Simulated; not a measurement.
# The vacancy V_N in AlN (P6_3mc) at charge 0

One charge state (0) of a vacancy in AlN (P6_3mc), run in a cell of 432 host atoms with 1 N taken out.

Main program and level: unnamed code; plane-wave PAW DFT, PBEsol; relaxation and single points of a defect supercell.

## Step 1: The starting structure

The cell holds 431 atoms: 216 Al and 215 N. Its edges and angles: a = 22.029 Å, b = 22.029 Å, c = 17.629 Å, α = 125.1°, β = 125.1°, γ = 94.5°. It derives from AlN (space group P6_3mc). Nearest the centre at fractional (0.508, 0.452, 0.500): Al209 at 1.89 Å, Al227 at 1.89 Å, Al210 at 1.89 Å, Al213 at 1.90 Å, N377 at 3.07 Å, N234 at 3.07 Å, N170 at 3.07 Å, N220 at 3.07 Å.

Screening for the image-charge correction: ε∞ = (4.50, 4.50, 4.73), ε0 = (8.20, 8.20, 9.74), computed on the host (DFPT, PBEsol).

The cell's shortest repeat is 17.6 Å.

The total moment is held at 1 μB.

## Step 2: Geometry, PBEsol

Random displacements of about 0.04 Å break the site symmetry at the start, so that the relaxation can reach a distorted minimum if there is one. Forces are taken at the zone centre alone. The electron count is odd, so at least one spin is unpaired; this run locks the moment at 1 μB.

The input, q0_M1.relax/input.yaml:

```yaml
crystal:
  lattice:
    - [-4.67041106, 2.69646303, 4.9836768]
    - [4.67041106, -2.69646303, 4.9836768]
    - [1.55680365, 2.69646308, -4.9836768]
  atoms:
    - { symbol: Al, position: [0.416184, 0.08285, 0.0] }
    - { symbol: Al, position: [0.416184, 0.58285, 0.5] }
    - { symbol: Al, position: [0.916184, 0.08285, 0.5] }
    - { symbol: Al, position: [0.916184, 0.58285, 0.0] }
    - { symbol: Al, position: [0.33285, 0.166184, 0.5] }
    - { symbol: Al, position: [0.33285, 0.666184, 0.0] }
    - { symbol: Al, position: [0.83285, 0.166184, 0.0] }
    - { symbol: Al, position: [0.83285, 0.666184, 0.5] }
    - { symbol: "N", position: [0.10715, 0.273816, 0.5] }
    - { symbol: "N", position: [0.10715, 0.773816, 0.0] }
    - { symbol: "N", position: [0.60715, 0.273816, 0.0] }
    - { symbol: "N", position: [0.60715, 0.773816, 0.5] }
    - { symbol: "N", position: [0.023816, 0.35715, 0.0] }
    - { symbol: "N", position: [0.023816, 0.85715, 0.5] }
    - { symbol: "N", position: [0.523816, 0.35715, 0.5] }
    - { symbol: "N", position: [0.523816, 0.85715, 0.0] }
  supercell: [3, 3, 3]
  defects: [{ vacancy: 222 }]
basis:
  ecutwfc: 420
  xc_grid: 2
hamiltonian:
  xc: pbesol
  pseudopotentials: { kind: paw, paw: { folder: soft_1 }, xc_functional: pbe }
kpoints:
  mp_grid: { grid: [1, 1, 1] }
magnetization:
  spin_polarized: true
  initial_magnetization: 1
  spin_locking: { lock_magnetization: hard }
scf:
  occupations: { method: fixed }
  max_iter: 80
output:
  forces: true
  charged_corrections:
    epsilon: [4.5, 4.5, 4.73]
    static_epsilon: [8.2, 8.2, 9.74]
    defect_position: [0.507939, 0.452383, 0.5]
relax:
  f_tol: 0.02
  max_steps: 60
  random_displacement: { amplitude: 0.04, seed: 3359 }
checkpoint:
  write: "../q0_M1.relax.run"
  compress: false
  write_wavefunctions: true
  write_every: 100000
```

On the command line:

```console
$ dft run input.yaml --threads 32 --pin off --max-ram 84787MiB --backend cuda --events-out ev --progress --plain --runs-dir out --max-vram 78GiB
```

Numbers of over 12 decimals in the logs are rounded to 6 here.

Output:

```text
[... repeated set-up lines and file paths are left out, and long positions are rounded to six places ...]
Engine: dft, aarch64-unknown-linux-gnu
Pseudopotentials: kind: paw
Pseudopotential: Al, paw, valence charge 3, recommended cutoff 420 eV (normal), soft_1/Al.paw
Pseudopotential: N, paw, valence charge 5, recommended cutoff 420 eV (normal), soft_1/N.paw
Functional definition: PBEsol
  exchange = pbesol_x
  correlation = pbesol_c
[...]
Crystal: 431 atoms, lattice volume = 4518.892 Å³
Basis set: ecut = 420 eV, 88357 PW (Γ), exchange–correlation on 300×300×240 points (8 copies of the dense FFT grid, shifted against one another)
Bands: 1293, of which v1, the nominal top of the filled ones, is band 862 counted from 1 (861 counted from 0)
Symmetry: 1 space group operations
k-points: 1
Non-local potential: Al, projectors of the file, l = 0: 2, l = 1: 2, l = 2: 1
Non-local potential: N, projectors of the file, l = 0: 2, l = 1: 2, l = 2: 1
PAW form: soft (Blöchl's): semilocal exchange-correlation on the pseudo side does not see the compensation charge
PAW frozen core: Al, regenerated for the run's functional, and the local potential with it (the file was generated under x = pbe(κ = 0.804, μ = 0.219515), c = pbe(β = 0.066725))
PAW frozen core: N, regenerated for the run's functional, and the local potential with it (the file was generated under x = pbe(κ = 0.804, μ = 0.219515), c = pbe(β = 0.066725))
PAW one-centre angular grid: Al, 110 points (default); XC on 64 Gauss nodes
PAW one-centre angular grid: N, 110 points (default); XC on 64 Gauss nodes
Initial density: superposition of atomic densities (chi_scale 0.1, normalization cell, long waves kept (reshape's long-wave potential 0.18 eV rms))
Starting moments: Σ|m| = 1 μB on 431 of 431 sites
Initial wavefunctions: pseudopotential atomic-orbital guess
[...]
Functional: x = pbesol(κ = 0.804, μ = 0.123457), c = pbesol(β = 0.046)
SCF iter   1: F=—  HF=-195588.508375 eV  |Δ(HF+E_count)|=         —  Δρ=6.52e-2 (↑6.51e-2 ↓6.52e-2)  dr2=9.46e2  dr2_m=5.81e-2  M=1.000 μB ∫|m|=1.024 μB  Hψ=7950
preconditioner: auto → Resta (q_TF=auto, 2.323 Å⁻¹)  ε∞=3.6  [insulator: Δε(μ)=0.169 eV  Ē_g=14.203 eV  n_scr=950 (ndim 8)  ℏωp=22.9 eV  f_vac=0.000  ε∞_Penn≈3.6]
spin=Collinear: Resta preconditioning applied to the charge; magnetization (m = ρ↑ − ρ↓) channel mixes plain (no charge-response kernel on spin).
SCF iter   2: F=—  HF=-195364.849603 eV  |Δ(HF+E_count)|=    2.24e2  Δρ=3.16e-2 (↑3.15e-2 ↓3.16e-2)  dr2=2.22e2  dr2_m=3.21e-2  M=1.000 μB ∫|m|=1.020 μB  Hψ=4339
[...]
SCF iter   9: F=-195295.902372 eV  HF=-195295.902373 eV  |Δ(HF+E_count)|=   2.33e-5  Δρ=4.14e-6 (↑4.14e-6 ↓3.78e-6)  dr2=2.43e-6  dr2_m=2.16e-8  M=1.000 μB ∫|m|=1.071 μB  Hψ=7772
SCF 1 converged in 9 iterations: F = -195295.902372 eV  dr2 = 2.43e-6
  greatest PAW one-centre occupation: 0.796 electrons in one spin orbital (limit 2), on the N atom at site 169 (counted from 0), in its partial waves of l = 0
relax step   1: F+E_penalty+E_count = -195295.90237245 eV  Δ(F+E_penalty+E_count) = +0.000e0 eV  max|allowed force component| = 1.861e0 eV/Å  Δτ_max = 0.0000 Å  (9 SCF iters, dr2 threshold 1.00e-5 eV, accepted)
[... the SCF cycles and remarks between the steps are left out from here to the last step ...]
relax step   2: F+E_penalty+E_count = -195301.08912155 eV  Δ(F+E_penalty+E_count) = -5.187e0 eV  max|allowed force component| = 9.378e-1 eV/Å  Δτ_max = 0.0939 Å  (6 SCF iters, dr2 threshold 1.00e-4 eV, accepted)
relax step   3: F+E_penalty+E_count = -195303.29891437 eV  Δ(F+E_penalty+E_count) = -2.210e0 eV  max|allowed force component| = 1.238e-1 eV/Å  Δτ_max = 0.0448 Å  (6 SCF iters, dr2 threshold 5.50e-5 eV, accepted)
relax step   4: F+E_penalty+E_count = -195303.23294710 eV  Δ(F+E_penalty+E_count) = +6.597e-2 eV  max|allowed force component| = 6.338e-1 eV/Å  Δτ_max = 0.1088 Å  (7 SCF iters, dr2 threshold 9.59e-7 eV, rejected (line search))
relax step   5: F+E_penalty+E_count = -195303.32256774 eV  Δ(F+E_penalty+E_count) = -2.365e-2 eV  max|allowed force component| = 5.925e-2 eV/Å  Δτ_max = 0.0223 Å  (8 SCF iters, accepted)
relax step   6: F+E_penalty+E_count = -195303.25528454 eV  Δ(F+E_penalty+E_count) = +6.728e-2 eV  max|allowed force component| = 5.057e-1 eV/Å  Δτ_max = 0.1000 Å  (8 SCF iters, rejected (line search))
relax step   7: F+E_penalty+E_count = -195303.32459210 eV  Δ(F+E_penalty+E_count) = -2.024e-3 eV  max|allowed force component| = 2.251e-2 eV/Å  Δτ_max = 0.0111 Å  (8 SCF iters, accepted)
relax step   8: F+E_penalty+E_count = -195303.31901917 eV  Δ(F+E_penalty+E_count) = +5.573e-3 eV  max|allowed force component| = 1.606e-1 eV/Å  Δτ_max = 0.0223 Å  (7 SCF iters, rejected (line search))
[...]
SCF iter   1: F=—  HF=-195303.327485 eV  |Δ(HF+E_count)|=         —  Δρ=1.79e-4 (↑1.79e-4 ↓1.68e-4)  dr2=5.43e-3  dr2_m=4.41e-5  M=1.000 μB ∫|m|=1.085 μB  Hψ=4771
[...]
SCF iter   2: F=—  HF=-195303.326648 eV  |Δ(HF+E_count)|=   8.37e-4  Δρ=1.26e-4 (↑1.26e-4 ↓1.18e-4)  dr2=2.59e-3  dr2_m=2.48e-5  M=1.000 μB ∫|m|=1.085 μB  Hψ=2605
SCF iter   3: F=—  HF=-195303.326194 eV  |Δ(HF+E_count)|=   4.55e-4  Δρ=3.20e-5 (↑3.20e-5 ↓2.89e-5)  dr2=1.46e-4  dr2_m=1.39e-6  M=1.000 μB ∫|m|=1.085 μB  Hψ=3313
SCF iter   4: F=—  HF=-195303.324900 eV  |Δ(HF+E_count)|=   1.29e-3  Δρ=8.06e-6 (↑8.06e-6 ↓7.36e-6)  dr2=9.50e-6  dr2_m=1.24e-7  M=1.000 μB ∫|m|=1.085 μB  Hψ=3433
SCF iter   5: F=—  HF=-195303.324900 eV  |Δ(HF+E_count)|=   3.63e-7  Δρ=2.34e-6 (↑2.34e-6 ↓2.30e-6)  dr2=9.43e-7  dr2_m=2.90e-9  M=1.000 μB ∫|m|=1.085 μB  Hψ=3441
SCF iter   6: F=-195303.324900 eV  HF=-195303.324900 eV  |Δ(HF+E_count)|=   1.70e-7  Δρ=7.67e-7 (↑7.46e-7 ↓7.67e-7)  dr2=8.18e-8  dr2_m=1.14e-9  M=1.000 μB ∫|m|=1.085 μB  Hψ=6909
SCF 9 converged in 6 iterations: F = -195303.324900 eV  dr2 = 8.18e-8
relax step   9: F+E_penalty+E_count = -195303.32489952 eV  Δ(F+E_penalty+E_count) = -3.074e-4 eV  max|allowed force component| = 1.144e-2 eV/Å  Δτ_max = 0.0064 Å  (6 SCF iters, accepted)
[...]
NSCF: frozen V_eff on 1 k-points
the band table was solved once a step of the walk had ended and its energy, with any forces and stress, was formed, with the checks that follow a solve (14868 applications of the Hamiltonian). They found nothing against the state; [...]
SCF converged after 6 iterations
Stability checked in part: among states of this total moment the steps that led to this state did not find it unstable. No probe was made; neither looks for a lower state of another moment (fixed_total_moment; see scf.lower_state_search)
Magnetization: 1.0000 μB (862.0000 up, 861.0000 down)
Absolute magnetization: 1.0902 μB (∫|ρ↑−ρ↓|, with the PAW one-centre terms)
Spin contamination: 0.0042 ħ² per cell (⟨S²⟩ above its minimum at these occupations)
Per-site moments (μB) at R_I (Å): [(6.699049572843988e-7, 0.779712), (1.7717932774722208e-5, 0.779865), (-2.8023281950375483e-6, 0.779813), [... 6 left out ...]
Free energy (F): -195303.324900 eV
Harris-Foulkes:  -195303.324900 eV  (|F-HF|=2.16e-8)
Internal energy: -195303.324900 eV  (E = F + TS)
E sigma→0 (E₀):  -195303.324900 eV
Fermi energy:    10.184243 (↑ 10.184243, ↓ 7.302787) eV
--- Per-component energies (eV) ---
  E_band       = 3050.452290
  E_kinetic    = 33557.001649
  E_local      = -45312.915895  (includes V_loc(G=0)·N_el)
  E_nonlocal   = 9650.272744
  E_hartree    = 16634.585206
  E_xc         = -21103.843841
  E_vxc        = -22925.233110  (∫ρ·V_xc dr)
  E_paw        = -125234.599546  (= ΣΔE_a)
  E_vpaw       = -5188.024426  (= ΣTr[D̂ρ^β])
  E_aug_tail   = 0.180532  (compensation charges beyond the density's cutoff)
  E_ewald      = -63504.181031
  E_core_change = 10.175282  (= ΣΔE_core)
  E_smearing   = -0.000000  (= −TS)
  E_closure    = 0.000000  (closes the sum)
  Σ components = -195303.324900   (vs F -195303.324900, Δ=0.00e0)
--- Forces (eV/Å), atoms counted from 1 ---
  atom   1  Al     0.00024349     0.00077534     0.00021805
  atom   2  Al    -0.00088255     0.00000764     0.00035020
  [... 4 atoms left out ...]
  [... 425 more lines of this table ...]
  max |Σ_I F_I| component: 2.52e-5 eV/Å
--- Band table (eV) ---
  k-point 0 ↑: bands = ["-8.1241", "-7.7793", "-7.7741", "-7.7129", "-7.7062", "-7.6827", "-7.6790", "-7.6785", "-7.6766", "-7.6760", [... rest cut ...]
  k-point 0 ↓: bands = ["-8.1226", "-7.7782", "-7.7728", "-7.7112", "-7.7054", "-7.6792", "-7.6783", "-7.6775", "-7.6762", "-7.6759", [... rest cut ...]
--- Relaxed structure (9 steps of the walk, 6 accepted, 0 SCFs on fresh bases) ---
  F+E_penalty+E_count = -195303.32489952 eV   max|allowed force component| = 1.144e-2 eV/Å
  atoms:
    - { symbol: Al, position: [0.138226, 0.027070, -0.000575] }
    - { symbol: Al, position: [0.138746, 0.194300, 0.166777] }
    [... 4 atoms left out ...]
  [... 425 more lines of this table ...]
```

Wall time 36 s (1 × NVIDIA GB200 with 32 threads of Arm Neoverse V2, shared host); peak memory 7.2 GiB.

Step by step:

```csv
step,energy less that of the first step (eV),largest force component (eV/Å)
1,0.0000,1.8614
2,-5.1867,0.9378
3,-7.3965,0.1238
4,-7.3306,0.6338
5,-7.4202,0.0592
6,-7.3529,0.5057
7,-7.4222,0.0225
8,-7.4166,0.1606
9,-7.4225,0.0114
```

Relaxation steps 4, 6, 8 were tried and not accepted.

The atoms that moved most (Å, from the sites as typed, ahead of the random displacement, the mean shift of all atoms taken out):

```
 atom      dx      dy      dz  length
Al210   0.002   0.107   0.045   0.116
Al227   0.092  -0.055   0.042   0.115
Al213  -0.085  -0.048   0.003   0.098
Al209   0.009   0.007  -0.097   0.097
 N170  -0.059  -0.033  -0.065   0.094
 N221  -0.021   0.072   0.022   0.078
 N219   0.031   0.018  -0.069   0.078
 N380   0.051  -0.054   0.020   0.077
```

The largest force component ends at 0.0114 eV/Å, within the tolerance of 0.02 eV/Å. The energy fell by 7.42 eV, counted from the randomly displaced start.

The atoms nearest to the centre after the run:

```csv
atom,distance (Å)
Al209,1.850
Al227,1.857
Al210,1.862
Al213,1.903
N219,2.995
N217,3.034
N234,3.036
N380,3.041
N221,3.042
Al216,3.071
```

## Step 3: Single point

The input, q0_M1.gamma/input.yaml:

```yaml
crystal:
  checkpoint: "../q0_M1.relax.run"
  host: checkpoint
basis:
  ecutwfc: 420
  xc_grid: 2
hamiltonian:
  xc: pbesol
  pseudopotentials: { kind: paw, paw: { folder: soft_1 }, xc_functional: pbe }
kpoints:
  mp_grid: { grid: [1, 1, 1] }
magnetization:
  spin_polarized: true
  initial_magnetization: 1
  spin_locking: { lock_magnetization: hard }
scf:
  occupations: { method: fixed }
  max_iter: 80
output:
  forces: true
  charged_corrections:
    epsilon: [4.5, 4.5, 4.73]
    static_epsilon: [8.2, 8.2, 9.74]
    defect_position: [0.507939, 0.452383, 0.5]
  eigenvalues: true
checkpoint:
  read: "../q0_M1.relax.run"
  write: "../q0_M1.gamma.run"
  compress: false
  write_wavefunctions: false
  write_every: 100000
```

Output:

```text
[...]
crystal.checkpoint: the structure is that of <dir>, a `relax` run, at its step 9: its result, under pbesol at a charge of 0 e; 431 atoms read, 0 with a starting moment; crystal.structure_sha256 for this input is
[...]
device memory: the entry about to start is reckoned to put 27.5 GiB on a device that reports 174.4 GiB free (of which the cap on the GPU budget leaves the run 78.0 GiB)
GPU FFT provider: cuFFT
GPU libraries: cuBLAS 13.8.1, cuFFT 12.4.0, cuSOLVER 12.3.2
GPU matrix products: emulated (plane waves: as basis.precision tells), large ones in fixed point in workspaces of 1.00 GiB
Crystal: 431 atoms, lattice volume = 4518.892 Å³
Basis set: ecut = 420 eV, 88357 PW (Γ), exchange–correlation on 300×300×240 points (8 copies of the dense FFT grid, shifted against one another)
Bands: 1293, of which v1, the nominal top of the filled ones, is band 862 counted from 1 (861 counted from 0)
Symmetry: 1 space group operations
[...]
k-points: 1
[...]
Stability of the state it starts from, as read at its close in the collinear treatment: not read negative (Ritz values of 1 − χ₀K, real part plus size of imaginary part, from 1.1 to 1.6, by its mixing steps under no symmetry); [...]
Starting moments: Σ|m| = 1 μB on 431 of 431 sites; this step starts from the density that it was given
[...]
GPU buffer pool allocated for 2700000 grid points (all kernels)
GPU transforms: local potential and band sums: pruned to the plane-wave sphere, on 150×150×120
[...]
SCF iter   1: F=—  HF=-195303.324900 eV  |Δ(HF+E_count)|=         —  Δρ=7.67e-7 (↑7.46e-7 ↓7.67e-7)  dr2=8.19e-8  dr2_m=1.14e-9  M=1.000 μB ∫|m|=1.085 μB  Hψ=5938
[...]
SCF iter   2: F=-195303.324900 eV  HF=-195303.324900 eV  |Δ(HF+E_count)|=   2.68e-9  Δρ=5.08e-7 (↑4.90e-7 ↓5.08e-7)  dr2=3.42e-8  dr2_m=7.24e-10  M=1.000 μB ∫|m|=1.085 μB  Hψ=5085
SCF 1 converged in 2 iterations: F = -195303.324900 eV  dr2 = 3.42e-8
[...]
SCF converged after 2 iterations
[...]
Magnetization: 1.0000 μB (862.0000 up, 861.0000 down)
Absolute magnetization: 1.0902 μB (∫|ρ↑−ρ↓|, with the PAW one-centre terms)
[...]
Per-site moments (μB) at R_I (Å): [(6.671548786041089e-7, 0.779712), (1.7718419469940728e-5, 0.779865), (-2.8038125094212575e-6, 0.779813), [... 6 left out ...]
Free energy (F): -195303.324900 eV
[...]
Internal energy: -195303.324900 eV  (E = F + TS)
E sigma→0 (E₀):  -195303.324900 eV
Fermi energy:    10.184250 (↑ 10.184250, ↓ 7.302802) eV
[...]
--- Forces (eV/Å), atoms counted from 1 ---
  atom   1  Al     0.00024129     0.00077523     0.00022487
  atom   2  Al    -0.00087949     0.00000717     0.00035282
  [... 4 atoms left out ...]
  [... 425 more lines of this table ...]
  max |Σ_I F_I| component: 2.33e-5 eV/Å
--- Band table (eV) ---
[...]
```

Wall time 5.3 s (1 × NVIDIA GB200 with 32 threads); peak memory 4.2 GiB; 19 s of CPU time.

The largest moments in the atoms' spheres: N170 0.04, N220 0.02, N377 0.02, N239 0.02, N381 0.02, Al213 0.02 μB.

(Continued in part 2 of 2.)

[Logs are printed without paths, hosts, clocks, repeated set-up lines and the standing remarks that a program may print on its own settings, such as how far it seeks lower states.]

[Hosts, paths, dates, database ids (printed as entryN), source tags and the programs' standing remarks are cut or masked in the printed files.]

[A defect's name tells the site on which it was built; relaxed atoms can leave that site.]

[For some hosts the program warned that the k-mesh of the response run may be too coarse for force constants and the static dielectric constant; such warnings are not shown here.]
